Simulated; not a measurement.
# Angle-resolved view of bilayer H-MoTe2, part 3 of 4

Aim: the bands that angle-resolved photoemission would see on bilayer H-MoTe2, and the vacuum level.

What experiments report for this system:
- Band energy, valence band top at K minus valence band top at Gamma, bilayer: 0 eV (ARPES (45 eV synchrotron); exfoliated bilayer, measured at 30-40 K; K and Gamma tops degenerate only within experimental resolution; printed as 0 without uncertainty). “Direct Measurement of the Electronic Structure and band gap nature of atomic-layer-thick 2H-MoTe2”, 2020, arxiv:2001.05894.
- Band energy, P1 minus P2 PL peak separation (P1 tentatively interlayer exciton from upper conduction band CB2 at K; compared with splitting of two lowest conduction bands at K): 33.9 meV (photoluminescence, multi-Voigt fit; exfoliated bilayer on PDMS, no applied strain; 300 K; Tentative interlayer exciton assignment; separation of overlapping fitted exciton peaks, not a direct conduction-band splitting; P1 seen only at room temperature). “Strain Induced Indirect-to-Direct Bandgap Transition, Photoluminescence Enhancement, and Linewidth Reduction in Bilayer MoTe2”, 2022, arxiv:2209.11835.
- Spin–orbit splitting, valence band splitting at K, bilayer (SOC plus interlayer coupling): 225 meV (ARPES (45 eV synchrotron), Gaussian fit of EDC; exfoliated bilayer, measured at 30-40 K; splitting combines spin-orbit and interlayer coupling; measured at a different photon energy from the monolayer). “Direct Measurement of the Electronic Structure and band gap nature of atomic-layer-thick 2H-MoTe2”, 2020, arxiv:2001.05894.

DFT, PBE, plane-wave PAW, default files, scalar-relativistic (the session's first sound run).

So far, gap on the k-mesh (eV): step 2 (the crystal that the slab is cut from) 0.760.

## (4) Bands by layer (continued)

A(k,E), middle over k along the path and E. Zero: valence-band maximum.

Ten even steps from '_' (0.00 eV⁻¹) to '@' (4.32 eV⁻¹), each cell a mean:
```
__....____........____..::..____..........::::::..____....__
____________......--++@@@@@@++--................::::..______
________________..==++::__..++==--....____..______..________
..............--==--__________::----::..____________........
____........::....______________......::::..............____
....__..........__________________________________________..
____________________________________________________________
__________________..::::::::::..____________________________
______......__..::..__________..::______..::::--::....______
__________::----::::----------::::----::..........__________
____..::::..::::::::::........::----::....________::..______
::::..____::__..::..............__..::----::::--------::::::
____..::--..........__......__....______....::::::::....____
::::::::....::::::..__________..::::..______________::--::::
--==++----==--..__________________..::::..............------
--::__..::..________________________..::::______________..--
++--::::::::..________________________::::::..______....::++
::----::______....______________......__::::::::::::--====::
__________________..............__________..--::::--::..____
______________________________________________....__________
____________________________________________________________
____________________________________________________________
```
Columns: k along the path (Å⁻¹) from 0 to 2.83; rows upwards: E (eV) from -7.28 to 3.78.

Peaks of A(k,E) at the labelled points: for each region the eleven nearest the zero at most, each over 6 % of that point's highest, and the highest may be left out; weight and spread sum the levels within three half widths or 0.3 eV, so near peaks share levels. Peaks of the spectral function, the first 40 of 97 rows:

```csv
point,weight on,E (eV),A (1/eV),weight near the peak,rms spread of levels (eV)
K,total,-3.96,6.913,2,0.105
K,total,-3.5,13,2,0
K,total,-2.92,12.91,2,0
K,total,-1.94,12.49,2,0
K,total,-0.26,6.893,2,0.081
K,total,-0.1,6.862,2,0.081
K,total,1.04,12.84,3,0.132
K,total,1.32,6.762,3,0.132
K,total,1.9,6.398,1,0
K,total,2.4,12.53,2,0
K,total,3.86,12.48,2,0
K,top,-3.96,2.007,0.647,0.104
K,top,-3.5,4.163,0.64,0
K,top,-2.92,4.613,0.716,0
K,top,-1.94,4.17,0.667,0
K,top,-0.26,3.012,0.891,0.081
K,top,-0.1,3.109,0.891,0.081
K,top,1.04,5.847,1.285,0.127
K,top,1.32,2.544,1.285,0.127
K,top,1.9,2.509,0.391,0
K,top,2.4,5.287,0.844,0
K,top,3.86,4.85,0.777,0
K,middle,-3.96,2.894,0.706,0.102
K,middle,-3.5,4.668,0.719,0
K,middle,-2.92,3.676,0.568,0
K,middle,-1.94,4.148,0.665,0
K,middle,-0.26,0.869,0.218,0.079
K,middle,-0.1,0.642,0.218,0.079
K,middle,1.04,1.141,0.429,0.137
K,middle,1.32,1.671,0.429,0.137
K,middle,1.9,1.377,0.217,0
K,middle,2.4,1.953,0.311,0
K,middle,3.86,2.772,0.444,0
Γ,total,-4.9,6.33,1,0
Γ,total,-2.68,6.483,1,0
Γ,total,-1.76,25.3,4,0.006
Γ,total,-1.4,7.27,1,0
Γ,total,-0.98,25.42,5,0.042
Γ,total,0,6.474,1,0
Γ,total,2.94,15.15,6,0.122
```

The DOS has structure finer than the step of the table below, so its rows give means over 1 eV, whole bins alone (the curve runs from -14.8 to 3.59 eV). Peaks (eV: height): total -4.8: 7.37, -1.4: 9.42, 1.7: 9.13, 3.2: 7.37; Te 5p -4.8: 5.20, -3.3: 4.40, -1.4: 4.62, 3.2: 4.11; Mo 4d -1.4: 4.35, -0.5: 3.52, 1.6: 6.16, 3.2: 2.69; Te 5s -10.6: 5.52; Mo 5s -12.7: 0.365, -12.4: 0.372, -5.0: 0.274, -3.6: 0.228.

* holds the states left over by the projection beside any projected weight of its own. DOS against E, zero at the valence-band maximum; means over each step; values in states/eV/cell:

```csv
E (eV),total,Te 5p,Mo 4d,Te 5s,Mo 5s,Mo 5p*,Te 4d
-14,0,0,0,0,0,0,0
-13,0.447,0.0136,0.00350,0.280,0.149,6.9e-4,1.7e-5
-12,1.95,0.121,0.0510,1.49,0.276,0.0128,1.7e-4
-11,4.76,0.213,0.416,3.95,0.151,0.0328,5.5e-4
-10,0.840,0.0101,0.121,0.705,0.00144,0.00237,6.2e-5
-9,0,0,0,0,0,0,0
-8,0,0,0,0,0,0,0
-7,0,0,0,0,0,0,0
-6,0.485,0.357,0.0678,0.0127,0.0435,0.00462,1.3e-4
-5,4.40,3.10,0.950,0.108,0.187,0.0516,0.00183
-4,3.67,2.39,0.939,0.173,0.111,0.0554,0.00173
-3,5.44,3.22,1.81,0.218,0.100,0.0870,0.00293
-2,6.04,3.21,2.53,0.164,0.0370,0.102,0.00307
-1,6.33,2.82,3.25,0.0769,0.0426,0.145,0.00292
0,1.64,0.652,0.915,0.0194,0.0209,0.0342,3.5e-4
1,3.45,0.882,2.35,0.0517,0.0514,0.105,0.00121
2,6.65,2.38,3.73,0.168,0.0864,0.277,0.00274
3,4.19,2.29,1.52,0.127,0.0207,0.228,0.00153
```

Sums over each group's atoms; a table of it gives point samples, which can step over narrow peaks. DOS of the group against E, zero at the valence-band maximum; 7 of 13 lines; values in states/eV:

```csv
E (eV),other layers: Te 5p,layer 2: Mo 4d,other layers: Mo 4d,layer 3: Te 5p,layer 1: Te 5p,other layers: Te 5s,layer 3: Te 5s
-13.5,0,0,0,0,0,6.2e-5,4.5e-5
-13.0,0.00313,0.00118,0.00118,0.00202,0.00111,0.116,0.0801
-12.5,0.0238,0.00550,0.00550,0.0149,0.00895,0.330,0.180
-12.0,0.0601,0.0206,0.0206,0.0362,0.0239,0.731,0.362
-11.5,0.104,0.0717,0.0717,0.0553,0.0491,1.23,0.622
-11.0,0.121,0.191,0.191,0.0619,0.0587,2.00,1.05
-10.5,0.0479,0.333,0.333,0.0245,0.0234,2.17,1.02
-10.0,1.3e-4,0.00373,0.00373,6.2e-5,6.3e-5,0.0199,0.00880
-9.5,0,0,0,0,0,0,0
-9.0,0,0,0,0,0,0,0
-8.5,0,0,0,0,0,0,0
-8.0,0,0,0,0,0,0,0
-7.5,0,0,0,0,0,0,0
-7.0,0,0,0,0,0,0,0
-6.5,0,0,0,0,0,0,0
-6.0,0.0274,0.00464,0.00464,0.0174,0.0100,5.7e-4,1.4e-4
-5.5,0.742,0.148,0.148,0.448,0.293,0.0285,0.0108
-5.0,1.79,0.499,0.499,1.04,0.745,0.0592,0.0294
-4.5,1.43,0.540,0.540,0.651,0.778,0.0642,0.0367
-4.0,0.850,0.314,0.314,0.393,0.457,0.0574,0.0298
-3.5,1.86,0.744,0.744,0.911,0.946,0.170,0.0849
-3.0,1.72,0.897,0.897,0.730,0.995,0.103,0.0438
-2.5,1.27,1.23,1.23,0.640,0.630,0.0520,0.0313
-2.0,1.65,1.29,1.29,0.860,0.791,0.111,0.0584
-1.5,2.04,1.74,1.74,0.972,1.07,0.0707,0.0347
-1.0,1.22,1.56,1.56,0.523,0.699,0.0325,0.0153
-0.5,1.20,1.61,1.61,0.655,0.548,0.0253,0.0196
0.0,0.121,0.169,0.169,0.0985,0.0228,0.0101,0.00743
0.5,0.00247,0.00532,0.00532,0.00146,0.00100,2.5e-4,2.3e-4
1.0,0.356,0.964,0.964,0.196,0.160,0.0277,0.0244
1.5,1.17,2.98,2.98,0.515,0.658,0.0526,0.0212
2.0,1.28,1.67,1.67,0.568,0.714,0.112,0.0530
2.5,0.981,0.845,0.845,0.577,0.405,0.0597,0.0290
3.0,1.09,0.751,0.751,0.481,0.611,0.0717,0.0396
```

This run's widths, added to any smearing of the DOS itself: Gaussian 0.3 eV, Lorentzian 0.05 eV plus 0.03 an eV of depth. Table of intensity by binding energy, zero at the valence-band maximum; values in % of the maximum within 13 eV:

```csv
binding energy (eV),21.2 eV,100 eV,150 eV,1486.7 eV,5950 eV
-1,0.761,0.319,0.676,0.820,0.512
0,12.3,2.86,9.78,12.4,6.27
1,81.1,22.9,64.2,77.3,38.3
2,76.0,27.0,61.4,78.7,47.6
3,65.0,28.9,54.0,69.3,46.4
4,37.1,18.2,31.2,41.7,30.4
5,46.7,21.1,36.5,54.6,41.7
6,4.31,2.50,3.82,5.53,4.58
7,0.810,1.00,1.26,1.37,1.31
8,0.472,1.36,1.49,1.34,1.50
9,0.466,2.94,3.03,2.43,3.03
10,2.02,19.2,19.4,14.7,18.9
11,7.02,89.0,88.6,68.9,91.0
12,-,39.6,38.5,29.8,40.6
13,-,9.15,9.02,7.60,10.6
14,-,1.78,1.77,1.44,1.91
```

Maxima picked by a test of local sharpness, so broad peaks and shoulders can be missing; peaks within 0.45 eV of a curve's cut are left out. Valence peaks, by row:

```csv
photon energy (eV),binding energy (eV),height (% of the maximum within 13 eV),main shell,its share (%)
21.2,10.68,9.395,Mo 4d,79
21.2,4.733,59.67,Te 5p,64.04
21.2,3.283,66.94,Te 5p,58.31
21.2,2.483,65.69,Mo 4d,57.67
21.2,1.483,100,Mo 4d,57.19
21.2,0.8831,81.84,Mo 4d,66.5
100,10.73,100,Te 5s,97.88
100,4.733,26.21,Te 5p,74.77
100,3.333,33.2,Te 5p,63.89
100,1.533,32.86,Te 5p,68.57
150,10.73,100,Te 5s,92.3
150,4.733,46.54,Te 5p,53.89
150,3.333,57.6,Te 5p,46.54
150,2.483,52.19,Mo 4d,59.09
150,1.483,79.17,Mo 4d,58.79
150,0.8831,65.02,Mo 4d,68.13
1487,10.73,76.42,Te 5s,88.76
1487,4.783,67.22,Te 5p,69.31
1487,3.333,74.22,Te 5p,60.98
1487,2.533,66.56,Te 5p,50.33
1487,1.483,100,Te 5p,50.31
5950,10.78,100,Te 5s,96.42
5950,4.783,49.66,Te 5p,84.94
5950,3.383,53.33,Te 5p,75.59
5950,1.533,57.13,Te 5p,79.11
```

The planar mean, electrostatic potential oscillates, so the rows of the table below give means over windows of 1 Å about each position, cut where the curve ends. Its maxima inside the range that stand out by 2 % of the span (Å: eV): 7.5: 0.112, 11.2: 0.0724, 12.8: 3.23, 14.4: 0.0724, 18.1: 0.112. Its minima: 7.0: -3.56, 9.4: -14.7, 11.8: -3.57, 13.8: -3.57, 16.2: -14.7, 18.6: -3.56.

From the valence-band maximum. The planar mean, electrostatic potential by z; means over each step:

```csv
z (Å),"planar mean, electrostatic potential (eV)"
0,4.66
1,4.66
2,4.66
3,4.66
4,4.66
5,4.59
6,3.43
7,-1.78
8,-3.01
9,-10.6
10,-8.21
11,-1.99
12,-1.14
13,2.26
14,-1.85
15,-3.84
16,-11.9
17,-6.86
18,-1.63
19,-0.165
20,4.27
21,4.64
22,4.66
23,4.66
24,4.66
25,4.66
```

Shapes are the site's partial DOS without matrix elements, which overweights lines from ligand s bands. Table of intensity, Mo L-beta2 by emission energy less the core level's binding energy, zero at the valence-band maximum; read off at these points:

```csv
emission energy less the core level's binding energy (eV),"intensity, Mo L-beta2 (% of the unpolarised maximum)"
-14.50,1.85
-14.00,2.19
-13.50,2.69
-13.00,3.43
-12.50,4.55
-12.00,6.21
-11.50,8.34
-11.00,10.2
-10.50,10.4
-10.00,8.81
-9.50,7.19
-9.00,6.42
-8.50,6.39
-8.00,6.97
-7.50,8.16
-7.00,10.2
-6.50,13.5
-6.00,19.0
-5.50,27.3
-5.00,37.2
-4.50,45.8
-4.00,54.0
-3.50,64.1
-3.00,75.0
-2.50,85.6
-2.00,94.8
-1.50,99.9
-1.41,100.0
-1.00,96.1
-0.50,80.4
0.00,56.2
0.50,35.4
1.00,22.9
```

Sums over each group's atoms; left-over states aren't shared out by site. Site centres, by row:

```csv
group,element,shell,occupied states,centre of occupied part (eV),centre up to the window's top (eV)
layer 1,Te,5s,1.798,-10.3,-9.682
layer 1,Te,5p,4.025,-3.042,-1.552
layer 1,Te,4d,0.003379,-3.161,-1.583
layer 2,Mo,5s,0.5603,-8.018,-6.642
layer 2,Mo,4d,5.523,-2.626,-0.7022
layer 3,Te,5s,1.8,-10.29,-9.662
layer 3,Te,5p,4.022,-3.158,-1.675
layer 3,Te,4d,0.003498,-3.162,-1.605
other layers,Te,5s,3.597,-10.3,-9.672
other layers,Te,5p,8.048,-3.1,-1.613
other layers,Te,4d,0.006878,-3.161,-1.594
other layers,Mo,5s,0.5603,-8.018,-6.642
other layers,Mo,4d,5.523,-2.626,-0.7022
```

Shapes are the site's partial DOS without matrix elements, which overweights lines from ligand s bands. Emission peaks, by row:

```csv
line,energy (eV),height (%)
Mo L-beta2,-10.68,10.59
Mo L-beta2,-1.433,100
```

Table of broadened DOS, unweighted empty DOS by E, zero at the valence-band maximum; read off at these points:

```csv
E (eV),"broadened DOS, unweighted empty DOS (states/eV/cell)"
-0.96,0
-0.86,0
-0.66,0
-0.56,0
-0.36,0
-0.26,0
-0.16,1.6e-5
0.04,6.0e-4
0.14,0.00276
0.24,0.0107
0.44,0.100
0.54,0.243
0.74,0.965
0.84,1.62
0.94,2.49
1.14,4.69
1.24,5.85
1.34,6.89
1.54,8.11
1.64,8.17
1.84,7.44
1.94,6.88
2.04,6.32
2.24,5.29
2.34,4.81
2.44,4.36
2.64,3.65
2.74,3.52
2.94,3.98
3.04,4.45
```

Recipe: projected DOS times atomic cross section and asymmetry factor (linear light, 30° from the polarisation), occupied states only, Fermi edge at 300 K, a Lorentzian width of 0.05 eV growing by 0.03 eV per eV of binding energy, and a resolution of 0.3 eV. Each atom is damped by exp[−depth/(λ cos θ)], θ = 75° from the normal, λ from the universal curve. Curves are cut 10 eV under the photon energy, above any shell that the free atom's threshold puts out of reach, or at the lower edge of the window: 11.2 eV at 21.2 eV, 14.8 eV at 100 eV, 14.8 eV at 150 eV, 14.8 eV at 1486.7 eV and 14.8 eV at 5950 eV. A star in tables and legends marks shells that hold the states left over by the projection (1.1 % of the filled ones), a stand-in for orbitals that the files don't project on. Matrix elements of the solid and inelastic losses aren't modelled, nor non-dipole terms, which matter above 3 keV.

Share of each shell in the spectrum's area (%), by photon energy:

```csv
shell,21.2 eV,100 eV,150 eV,1486.7 eV,5950 eV
Te 5s,0.2,62.3,39.6,26.8,46.7
Te 5p,47.5,29.3,25.2,41.2,45.4
Mo 5s,0.0,1.7,1.2,1.0,1.7
Mo 4d,52.2,5.5,33.9,30.6,6.0
```

Cross sections used, in Mb an electron:

```csv
shell,21.2 eV,100 eV,150 eV,1486.7 eV,5950 eV
Te 5s,0.034,0.042,0.027,8.4e-4,6.2e-5
Te 5p,1.4,0.020,0.013,6.2e-4,3.1e-5
Mo 5s,0.022,0.014,0.0084,2.2e-4,1.5e-5
Mo 4d,5.0,0.021,0.047,8.4e-4,8.0e-6
```

Regions along c: top from 15.3 to 22.0 Å, middle from 10.3 to 15.3 Å.

States with weight above 0.08 nearest the zero at K of the zone, within the window kept, -5.8 to 3.9 eV (levels that the program groups as degenerate share a row):

```csv
E (eV),"weight, total","weight, top","weight, middle"
-3.50,2.00,0.64,0.72
-2.92,2.00,0.72,0.57
-1.95,2.00,0.67,0.67
-0.27,1.00,0.44,0.13
-0.11,1.00,0.46,0.09
1.03,2.00,0.91,0.17
1.31,1.00,0.37,0.26
1.91,1.00,0.39,0.22
2.39,2.00,0.84,0.31
3.85,2.00,0.78,0.44
```

States with weight above 0.08 nearest the zero at Γ of the zone, within the window kept, -5.8 to 3.9 eV (levels that the program groups as degenerate share a row):

```csv
E (eV),"weight, total","weight, top","weight, middle"
-2.69,1.00,0.30,0.39
-1.77,2.00,0.88,0.24
-1.76,2.00,0.89,0.22
-1.41,1.00,0.42,0.17
-1.00,2.00,0.81,0.37
-0.97,2.00,0.82,0.36
-0.89,1.00,0.42,0.15
0.00,1.00,0.25,0.50
2.94,2.00,0.41,1.18
3.06,2.00,0.69,0.62
```

States with weight above 0.08 nearest the zero at M of the zone, within the window kept, -5.8 to 3.9 eV (levels that the program groups as degenerate share a row):

```csv
E (eV),"weight, total","weight, top","weight, middle"
-2.01,1.00,0.31,0.37
-1.88,1.00,0.34,0.33
-0.99,1.00,0.41,0.18
-0.96,1.00,0.40,0.20
-0.50,1.00,0.30,0.40
-0.30,1.00,0.31,0.38
1.32,1.00,0.47,0.06
1.35,1.00,0.47,0.07
1.54,1.00,0.43,0.14
1.75,1.00,0.45,0.10
```

The largest force component on a free atom is 0.159 eV/Å. The relaxation held a dispersion term that this run leaves out, so the two needn't agree; the term doesn't enter the levels.

Measured cost: 14 s on 4 threads of Arm Neoverse V1, shared host (SCF, states at listed k-points, fields at the nuclei and DOS, PBE, Te2Mo, 6 atoms, k-mesh 12×12×1, cutoff 420 eV).

(Continued in part 4 of 4.)

[Logs are printed without paths, hosts, clocks, repeated set-up lines and the standing remarks that a program may print on its own settings, such as how far it seeks lower states.]

[Hosts, paths, dates, database ids (printed as entryN), source tags and the programs' standing remarks are cut or masked in the printed files.]

[Maps of the electrostatic potential energy from the program leave out the sawtooth potential of an applied field or a dipole correction, so their vacuum need not be flat; work functions include it.]
